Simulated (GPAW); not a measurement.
# Angle-resolved view of monolayer T-PtS2, part 3 of 3

How far below the vacuum do the levels of monolayer T-PtS2 lie, and where along the normal do they sit? Spin–orbit coupling is left out of the bands unless a step names it.

GPAW 26.7.0; DFT, PBEsol, PAW datasets of GPAW, plane waves, scalar-relativistic.

So far, gap on the k-mesh (eV): step 2 (relaxation) 2.03.

**3. Bands by layer (continued)**

From the valence-band maximum. Table of planar mean, electrostatic potential by z:

z (Å), planar mean, electrostatic potential (eV) and a bar from the least value:
```
      0.0        6.4 ##############################
      0.5        6.4 ##############################
      1.0        6.4 ##############################
      1.5        6.4 ##############################
      2.0        6.4 ##############################
      2.5        6.4 ##############################
      3.0        6.4 ##############################
      3.5        6.4 ##############################
      4.0        6.3 ##############################
      4.5        6.3 ##############################
      5.0        6.3 ##############################
      5.5        6.2 ##############################
      6.0        5.8 #############################
      6.5        4.0 ###########################
      7.0       -3.8 ################
      7.5      -14.4 #
      8.0       -8.4 #########
      8.5      -14.9 
      9.0      -11.7 #####
      9.5       -9.7 #######
     10.0      -12.2 ####
     10.5        0.8 ######################
     11.0        5.1 ############################
     11.5        6.1 ##############################
     12.0        6.3 ##############################
     12.5        6.3 ##############################
     13.0        6.3 ##############################
     13.5        6.3 ##############################
     14.0        6.4 ##############################
     14.5        6.4 ##############################
     15.0        6.4 ##############################
     15.5        6.4 ##############################
     16.0        6.4 ##############################
     16.5        6.4 ##############################
     17.0        6.4 ##############################
```

The DOS has structure finer than the step of the table below, so its rows give means over 0.5 eV, whole bins alone (the curve runs from -15.4 to 7.38 eV). Peaks (eV: height): -12.12: 6.82, -5.62: 4.64, -5.32: 6.33, -3.82: 5.43, -2.22: 7.24, -0.12: 4.91, 2.68: 4.26.

The DOS by E, zero at the valence-band maximum; means over each step:

```
E (eV)  DOS (states/eV/cell)
 -15.0                     0
 -14.5                0.0280
 -14.0                 0.503
 -13.5                 0.672
 -13.0                 0.956
 -12.5                  1.99
 -12.0                  3.77
 -11.5                0.0780
 -11.0                     0
 -10.5                     0
 -10.0                     0
  -9.5                     0
  -9.0                     0
  -8.5                     0
  -8.0                     0
  -7.5                     0
  -7.0               0.00213
  -6.5                 0.605
  -6.0                  1.74
  -5.5                  4.56
  -5.0                  2.85
  -4.5                  2.10
  -4.0                  3.26
  -3.5                  3.43
  -3.0                  1.28
  -2.5                  1.86
  -2.0                  3.60
  -1.5                  2.15
  -1.0                  2.73
  -0.5                  3.40
   0.0                  2.42
   0.5               0.00254
   1.0                     0
   1.5                 0.137
   2.0                  2.63
   2.5                  3.29
   3.0                  1.87
   3.5                0.0686
   4.0                     0
   4.5                     0
   5.0                8.4e-4
   5.5                 0.767
   6.0                  1.53
   6.5                  2.28
   7.0                  3.04
```

Electrostatic potential energy averaged over the atom's compensation charge by atom:

```
atom  electrostatic potential energy averaged over the atom's compensation charge (eV)
  S1                                                                              -190
 Pt2                                                                               -95
  S3                                                                              -190
```

States with weight above 0.08 nearest the zero at K of the zone, within the window kept, -6.5 to 6.9 eV (levels that the program groups as degenerate share a row):

```
E (eV)  weight, total  weight, top  weight, middle
 -5.52           1.00         0.03            0.27
 -5.35           2.00         0.05            0.58
 -3.54           2.00         0.22            0.83
 -2.61           1.00         0.01            0.52
 -2.33           1.00         0.07            0.07
 -0.77           2.00         0.22            0.77
  2.15           2.00         0.23            0.43
```

States with weight above 0.08 nearest the zero at Γ of the zone, within the window kept, -6.5 to 6.9 eV (levels that the program groups as degenerate share a row):

```
E (eV)  weight, total  weight, top  weight, middle
 -5.77           2.00         0.02            0.98
 -5.34           1.00         0.12            0.37
 -3.02           2.00         0.01            1.02
 -0.79           1.00         0.14            0.10
 -0.71           1.00         0.18            0.27
 -0.28           2.00         0.09            0.20
  3.28           2.00         0.15            0.23
  5.49           1.00         0.28            0.08
  5.71           1.00         0.17            0.21
  6.31           1.00         0.26            0.03
```

States with weight above 0.08 nearest the zero at M of the zone, within the window kept, -6.5 to 6.9 eV (levels that the program groups as degenerate share a row):

```
E (eV)  weight, total  weight, top  weight, middle
 -5.14           1.00         0.01            0.31
 -4.16           1.00         0.08            0.30
 -3.93           1.00         0.08            0.18
 -2.31           1.00         0.00            0.77
 -2.23           1.00         0.04            0.52
 -2.11           1.00         0.03            0.20
 -1.75           1.00         0.09            0.37
 -1.43           1.00         0.16            0.21
  2.86           1.00         0.12            0.29
  3.05           1.00         0.08            0.10
```

The largest force component on a free atom is 0.008 eV/Å, so the atoms are at rest for these settings too.

**4. Outcome**

```json
{
  "ionisation potential": "6.35 eV",
  "electron affinity (Kohn–Sham)": "4.60 eV"
}
```

**Reading.** The valence top of monolayer T-PtS2 lies 6.35 eV below the vacuum and the lowest empty level 4.60 eV. The gap on the path is indirect, from a point between K and Γ to a point between Γ and M. The in-plane lattice is the parent's, not this functional's own, and band edges are sensitive to such strain. Spin–orbit coupling is left out, which matters for the heavy atoms here. The affinity uses the Kohn–Sham gap, which is too small, so the true affinity is lower and the true ionisation potential usually higher.

What the underlying runs cost (GPAW, PBEsol, PtS2, 3 atoms, cutoff 420 eV), all on 2 MPI ranks of Intel Xeon at 2.80GHz (Skylake/Cascade Lake), shared host:

| run | k-mesh | wall time |
| --- | --- | --- |
| relaxation | 6×6×1 | 58 s |
| SCF and bands | 12×12×1 | 1.7 min |

[Logs are printed without paths, hosts, clocks, repeated set-up lines and the standing remarks that a program may print on its own settings, such as how far it seeks lower states.]

[Hosts, paths, dates, database ids (printed as entryN), source tags and the programs' standing remarks are cut or masked in the printed files.]

[Maps of the electrostatic potential energy from the unnamed code leave out the sawtooth potential of an applied field or a dipole correction, so their vacuum need not be flat; work functions include it.]
